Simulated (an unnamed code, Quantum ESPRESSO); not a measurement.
# K2Se (Fm-3m): modes at Γ and the response to a field

Aim: the zone-centre modes of K2Se (Fm-3m).

Method: DFT LDA, scalar-relativistic, plane waves, PseudoDojo norm-conserving pseudopotentials, in Quantum ESPRESSO 7.5.

## Step 1: The structure

Symmetry: Fm-3m, No. 225, cubic system. The conventional cell has a = 7.676 Å, b = 7.676 Å, c = 7.676 Å, α = 90.00°, β = 90.00°, γ = 90.00°. Nearest to K lie 4 Se at 3.32 Å. Nearest to Se lie 8 K at 3.32 Å. Farther neighbours and most contacts between anions are not listed.

As a file:

```cif
data_structure
_symmetry_space_group_name_H-M 'P 1'
_symmetry_Int_Tables_number 1
_cell_length_a 5.4278
_cell_length_b 5.4278
_cell_length_c 5.4278
_cell_angle_alpha 60.000
_cell_angle_beta 60.000
_cell_angle_gamma 60.000
_cell_volume 113.07
loop_
_atom_site_label
_atom_site_type_symbol
_atom_site_fract_x
_atom_site_fract_y
_atom_site_fract_z
_atom_site_occupancy
K1 K 0.75000 0.75000 0.75000 1
K2 K 0.25000 0.25000 0.25000 1
Se3 Se 0.00000 0.00000 0.00000 1
```

## Step 2: A first look

Before anything dear is run, a loose run with smearing shows whether this is a metal and how far the cell is from rest.

File probe.in:

```
 &control
    calculation='scf',
    prefix='x',
    outdir='./tmp',
    pseudo_dir='./pseudo',
    tprnfor=.true.,
    tstress=.true.,
    verbosity='high',
 /
 &system
    ibrav=0,
    nat=3,
    ntyp=2,
    ecutwfc=78.0,
    occupations='smearing',
    smearing='gaussian',
    degauss=0.01,
 /
 &electrons
    conv_thr=1.0d-07,
    mixing_beta=0.7,
    electron_maxstep=100,
 /
ATOMIC_SPECIES
 K      39.0983  K.upf
 Se     78.9710  Se.upf
CELL_PARAMETERS angstrom
    -3.838000000    0.000000000    3.838000000
     0.000000000    3.838000000    3.838000000
    -3.838000000    3.838000000    0.000000000
ATOMIC_POSITIONS crystal
 K      0.750000000   0.750000000   0.750000000
 K      0.250000000   0.250000000   0.250000000
 Se     0.000000000   0.000000000   0.000000000
K_POINTS automatic
 4 4 4 0 0 0
```

Command:

```
$ OMP_NUM_THREADS=1 mpirun -n 4 pw.x -nk 4 -in probe.in > probe.out
```

The log of the run:

```text
[banners, grids, parts of the stress and lines that vanish by symmetry left out]
Program PWSCF v.7.5
     Message from routine setup:
     using ibrav=0 with symmetry is DISCOURAGED, use correct ibrav instead
[...]
kinetic-energy cutoff     =      78.0000  Ry
     charge density cutoff     =     312.0000  Ry
     scf convergence threshold =      1.0E-07
[...]
Exchange-correlation= SLA  PW   NOGX NOGC
                           (   1   4   0   0   0   0   0)
[...]
48 Sym. Ops., with inversion, found
[...]
(     0          1          0      )
                  (     0          0          1      )
[...]
(  0.0000000  1.0000000  0.0000000 )
                  ( -0.0000000 -0.0000000  1.0000000 )
[...]
(     1          0         -1      )
                  (     0          0         -1      )
[...]
(     0          1         -1      )
                  (     0          1          0      )
[...]
( -1.0000000  0.0000000  0.0000000 )
                  (  0.0000000  1.0000000 -0.0000000 )
[...]
number of k points=     8  Gaussian smearing, width (Ry)=  0.0100
[...]
End of self-consistent calculation
[...]
the Fermi energy is     3.4721 ev
!    total energy              =    -362.29218364 Ry
[...]
convergence has been achieved in   8 iterations
[...]
atom    1 type  1   force =    -0.00000000   -0.00000000   -0.00000000
     atom    2 type  1   force =     0.00000000    0.00000000    0.00000000
     atom    3 type  2   force =     0.00000000    0.00000000    0.00000000
[...]
Total force =     0.000000     Total SCF correction =     0.000000
[...]
total   stress  (Ry/bohr**3)                   (kbar)     P=      -16.12
[...]
XML data file, charge density, pseudopotentials, collected wavefunctions

   JOB DONE.
```

It took 7.9 s on 4 MPI ranks of Arm Neoverse V1, shared host.

Read from the output:

```yaml
volume_per_atom: 37.69 Å³
pressure: -1.612 GPa
gap_on_the_k_mesh: 1.895 eV
```

A gap of 1.9 eV opens on this mesh, so the crystal is taken as an insulator; the start stands at -1.6 GPa.

## Step 3: Relaxation

The harmonic expansion starts where the forces on the atoms vanish, and stress shifts the frequencies, so cell and atoms are relaxed with tight thresholds.

File relax.in:

```
 &control
    calculation='vc-relax',
    prefix='x',
    outdir='./tmp',
    pseudo_dir='./pseudo',
    tprnfor=.true.,
    tstress=.true.,
    forc_conv_thr=2.0d-05,
    etot_conv_thr=1.0d-07,
    nstep=40,
 /
 &system
    ibrav=0,
    nat=3,
    ntyp=2,
    ecutwfc=78.0,
    occupations='fixed',
    nbnd=19,
 /
 &electrons
    conv_thr=1.0d-11,
    mixing_beta=0.7,
    electron_maxstep=100,
 /
 &ions
 /
 &cell
    press_conv_thr=0.1,
 /
ATOMIC_SPECIES
 K      39.0983  K.upf
 Se     78.9710  Se.upf
CELL_PARAMETERS angstrom
    -3.838000000    0.000000000    3.838000000
     0.000000000    3.838000000    3.838000000
    -3.838000000    3.838000000    0.000000000
ATOMIC_POSITIONS crystal
 K      0.750000000   0.750000000   0.750000000
 K      0.250000000   0.250000000   0.250000000
 Se     0.000000000   0.000000000   0.000000000
K_POINTS automatic
 6 6 6 0 0 0
```

Command:

```
$ OMP_NUM_THREADS=1 mpirun -n 4 pw.x -nk 4 -in relax.in > relax.out
```

The log of the run:

```text
[banners, grids, parts of the stress and lines that vanish by symmetry left out]
[banner, memory and clock lines left out]
Program PWSCF v.7.5

[...]
kinetic-energy cutoff     =      78.0000  Ry
     charge density cutoff     =     312.0000  Ry
     scf convergence threshold =      1.0E-11
[...]
energy convergence thresh.=      1.0E-07
     force convergence thresh. =      2.0E-05
     press convergence thresh. =      1.0E-01
     Exchange-correlation= SLA  PW   NOGX NOGC
                           (   1   4   0   0   0   0   0)
[...]
48 Sym. Ops., with inversion, found
[...]
number of k points=    16
[...]
End of self-consistent calculation
[...]
highest occupied, lowest unoccupied level (ev):     2.6835    4.5793
!    total energy              =    -362.29223288 Ry
[...]
convergence has been achieved in  14 iterations
[...]
atom    1 type  1   force =    -0.00000000    0.00000000   -0.00000000
     atom    2 type  1   force =     0.00000000    0.00000000   -0.00000000
     atom    3 type  2   force =     0.00000000   -0.00000000    0.00000000
     Total force =     0.000000     Total SCF correction =     0.000000
[...]
total   stress  (Ry/bohr**3)                   (kbar)     P=      -16.18
[...]
number of bfgs steps    =   0
[...]
CELL_PARAMETERS (angstrom)
[...]
ATOMIC_POSITIONS (crystal)
K                0.7500000000        0.7500000000        0.7500000000
K                0.2500000000        0.2500000000        0.2500000000
Se              -0.0000000000        0.0000000000       -0.0000000000
[...]
New effective cutoffs (rho, wfc):  312.99   78.42
[...]
End of self-consistent calculation
[...]
highest occupied, lowest unoccupied level (ev):     2.7393    4.6514
!    total energy              =    -362.29289509 Ry
[...]
convergence has been achieved in   8 iterations
[...]
atom    1 type  1   force =     0.00000000    0.00000000    0.00000000
     atom    2 type  1   force =    -0.00000000   -0.00000000   -0.00000000
     atom    3 type  2   force =    -0.00000000   -0.00000000   -0.00000000
     Total force =     0.000000     Total SCF correction =     0.000000
[...]
total   stress  (Ry/bohr**3)                   (kbar)     P=      -14.85
[...]
number of bfgs steps    =   1
[...]
WARNING: bfgs curvature condition failed, Theta= 0.877
[...]
CELL_PARAMETERS (angstrom)
[...]
ATOMIC_POSITIONS (crystal)
K                0.7500000000        0.7500000000        0.7500000000
[...]
New effective cutoffs (rho, wfc):  315.60   79.07
[...]
End of self-consistent calculation
[...]
highest occupied, lowest unoccupied level (ev):     2.8245    4.7614
!    total energy              =    -362.29377415 Ry
[...]
convergence has been achieved in  10 iterations
[...]
atom    1 type  1   force =     0.00000000    0.00000000    0.00000000
     atom    2 type  1   force =    -0.00000000    0.00000000   -0.00000000
     atom    3 type  2   force =     0.00000000    0.00000000    0.00000000
     Total force =     0.000000     Total SCF correction =     0.000000
[...]
total   stress  (Ry/bohr**3)                   (kbar)     P=      -12.79
[...]
number of bfgs steps    =   2
[...]
CELL_PARAMETERS (angstrom)
[...]
ATOMIC_POSITIONS (crystal)
[...]
Total force =     0.000000     Total SCF correction =     0.000000
[...]
total   stress  (Ry/bohr**3)                   (kbar)     P=       -4.33
[...]
number of bfgs steps    =   4
[...]
CELL_PARAMETERS (angstrom)
[...]
ATOMIC_POSITIONS (crystal)
[...]
New effective cutoffs (rho, wfc):  330.66   82.85
[...]
highest occupied, lowest unoccupied level (ev):     3.3322    5.4105
!    total energy              =    -362.29603369 Ry
[...]
convergence has been achieved in   9 iterations
[...]
Total force =     0.000000     Total SCF correction =     0.000000
[...]
total   stress  (Ry/bohr**3)                   (kbar)     P=        0.29
[...]
number of bfgs steps    =   5
[...]
CELL_PARAMETERS (angstrom)
[...]
ATOMIC_POSITIONS (crystal)
[...]
New effective cutoffs (rho, wfc):  330.34   82.77
[...]
highest occupied, lowest unoccupied level (ev):     3.3214    5.3968
!    total energy              =    -362.29603464 Ry
[...]
convergence has been achieved in   7 iterations
[...]
atom    2 type  1   force =    -0.00000000   -0.00000000    0.00000000
     atom    3 type  2   force =    -0.00000000    0.00000000    0.00000000
     Total force =     0.000000     Total SCF correction =     0.000000
[...]
total   stress  (Ry/bohr**3)                   (kbar)     P=       -0.01
[...]
number of bfgs steps    =   6
[...]
small trust_radius: resetting bfgs history
[...]
CELL_PARAMETERS (angstrom)
[...]
ATOMIC_POSITIONS (crystal)
[...]
New effective cutoffs (rho, wfc):  330.35   82.77
[...]
End of self-consistent calculation
[...]
highest occupied, lowest unoccupied level (ev):     3.3214    5.3968
!    total energy              =    -362.29603464 Ry
[...]
convergence has been achieved in   2 iterations
[...]
atom    1 type  1   force =    -0.00000000   -0.00000000    0.00000000
     atom    2 type  1   force =     0.00000000    0.00000000    0.00000000
     atom    3 type  2   force =     0.00000000    0.00000000    0.00000000
     Total force =     0.000000     Total SCF correction =     0.000000
[...]
total   stress  (Ry/bohr**3)                   (kbar)     P=       -0.01
[...]
bfgs converged in   8 scf cycles and   7 bfgs steps
[...]
End of BFGS Geometry Optimization
     Final enthalpy           =    -362.2960346416 Ry
     File ./tmp/x.bfgs deleted, as requested
[...]
CELL_PARAMETERS (angstrom)
[...]
ATOMIC_POSITIONS (crystal)
[...]
K                0.2500000000        0.2500000000        0.2500000000
Se              -0.0000000000        0.0000000000       -0.0000000000
[...]
Final scf calculation at the relaxed structure.
[...]
kinetic-energy cutoff     =      78.0000  Ry
     charge density cutoff     =     312.0000  Ry
     scf convergence threshold =      1.0E-13
[...]
press convergence thresh. =      1.0E-01
     Exchange-correlation= SLA  PW   NOGX NOGC
                           (   1   4   0   0   0   0   0)
[...]
48 Sym. Ops., with inversion, found
[...]
number of k points=    16
[...]
c_bands:  1 eigenvalues not converged
     c_bands:  1 eigenvalues not converged
     c_bands:  1 eigenvalues not converged
[...]
End of self-consistent calculation
[...]
highest occupied, lowest unoccupied level (ev):     3.3214    5.3968
!    total energy              =    -362.29578431 Ry
[...]
convergence has been achieved in  18 iterations
[...]
atom    1 type  1   force =     0.00000000   -0.00000000   -0.00000000
     atom    2 type  1   force =     0.00000000    0.00000000    0.00000000
     atom    3 type  2   force =     0.00000000    0.00000000   -0.00000000
     Total force =     0.000000     Total SCF correction =     0.000000
[...]
total   stress  (Ry/bohr**3)                   (kbar)     P=       -1.23
[...]
XML data file, charge density, pseudopotentials, collected wavefunctions
```

It took 2.5 min on 4 MPI ranks; 9.3 min of CPU time.

Step by step:

```
step  energy less that of the first step (eV)  largest force (eV/Å)  pressure (GPa)  volume (Å³)
   1                                   0.0000                0.0000           -1.62       113.07
   2                                  -0.0090                0.0000           -1.48       112.14
   3                                  -0.0210                0.0000           -1.28       110.75
   4                                  -0.0354                0.0000           -0.96       108.70
   5                                  -0.0486                0.0000           -0.43       105.66
   6                                  -0.0517                0.0000            0.03       103.27
   7                                  -0.0517                0.0000            0.00       103.42
   8                                  -0.0517                0.0000            0.00       103.42
   9                                  -0.0483                0.0000           -0.12       103.42
```

```
conventional cell, symmetrised  before  after  change
                         a (Å)   7.676  7.451  -2.9 %
                         b (Å)   7.676  7.451  -2.9 %
                         c (Å)   7.676  7.451  -2.9 %
              volume (Å³/atom)   37.69  34.47  -8.5 %
```

Final coordinates:

```cif
data_structure
_symmetry_space_group_name_H-M 'P 1'
_symmetry_Int_Tables_number 1
_cell_length_a 5.2687
_cell_length_b 5.2687
_cell_length_c 5.2687
_cell_angle_alpha 60.000
_cell_angle_beta 60.000
_cell_angle_gamma 60.000
_cell_volume 103.42
loop_
_atom_site_label
_atom_site_type_symbol
_atom_site_fract_x
_atom_site_fract_y
_atom_site_fract_z
_atom_site_occupancy
K1 K 0.75000 0.75000 0.75000 1
K2 K 0.25000 0.25000 0.25000 1
Se3 Se 0.00000 0.00000 0.00000 1
```

The last row of the table of steps is pw.x's closing run on a basis chosen anew for the final cell, so its energy can jump.

Read from the output:

* volume per atom: 34.47 Å³
* pressure: -0.123 GPa
* gap on the k-mesh: 2.075 eV

The volume changes by -8.5 % from the cell with which this run began.

## Step 4: Self-consistent run for the response

Perturbation theory inherits every error of the wavefunctions, so the threshold is set near the limit of the arithmetic. With a gap, occupations are fixed, which also allows the response to an electric field.

File scf.in:

```
 &control
    calculation='scf',
    prefix='x',
    outdir='./tmp',
    pseudo_dir='./pseudo',
    tprnfor=.true.,
    tstress=.true.,
 /
 &system
    ibrav=0,
    nat=3,
    ntyp=2,
    ecutwfc=78.0,
    occupations='fixed',
    nbnd=19,
 /
 &electrons
    conv_thr=1.0d-12,
    mixing_beta=0.7,
    electron_maxstep=100,
 /
ATOMIC_SPECIES
 K      39.0983  K.upf
 Se     78.9710  Se.upf
CELL_PARAMETERS angstrom
    -3.725547025    0.000000000    3.725547025
     0.000000000    3.725547025    3.725547025
    -3.725547025    3.725547025    0.000000000
ATOMIC_POSITIONS crystal
 K      0.750000000   0.750000000   0.750000000
 K      0.250000000   0.250000000   0.250000000
 Se     0.000000000   0.000000000   0.000000000
K_POINTS automatic
 6 6 6 0 0 0
```

Command:

```
$ OMP_NUM_THREADS=1 mpirun -n 4 pw.x -nk 4 -in scf.in > scf.out
```

The log of the run:

```text
[banners, grids, parts of the stress and lines that vanish by symmetry left out]
[banner, memory and clock lines left out]
Program PWSCF v.7.5

[...]
kinetic-energy cutoff     =      78.0000  Ry
     charge density cutoff     =     312.0000  Ry
     scf convergence threshold =      1.0E-12
[...]
Exchange-correlation= SLA  PW   NOGX NOGC
                           (   1   4   0   0   0   0   0)
[...]
48 Sym. Ops., with inversion, found
[...]
number of k points=    16
[...]
End of self-consistent calculation
[...]
highest occupied, lowest unoccupied level (ev):     3.3214    5.3968
!    total energy              =    -362.29578431 Ry
[...]
convergence has been achieved in  13 iterations
[...]
atom    1 type  1   force =    -0.00000000    0.00000000   -0.00000000
     atom    2 type  1   force =    -0.00000000   -0.00000000    0.00000000
     atom    3 type  2   force =    -0.00000000   -0.00000000    0.00000000
     Total force =     0.000000     Total SCF correction =     0.000000
[...]
total   stress  (Ry/bohr**3)                   (kbar)     P=       -1.23
[...]
XML data file, charge density, pseudopotentials, collected wavefunctions
```

The job ended after 20 s (4 MPI ranks).

The cell stands at -0.12 GPa, close enough for phonons.

(Part 1 of 3 ends here.)

[Host names and launcher messages were left out of these logs when they were recorded.]

[Logs are printed without paths, hosts, clocks, repeated set-up lines and the standing remarks that a program may print on its own settings, such as how far it seeks lower states.]

[Hosts, paths, dates, database ids (printed as entryN), source tags and the programs' standing remarks are cut or masked in the printed files.]
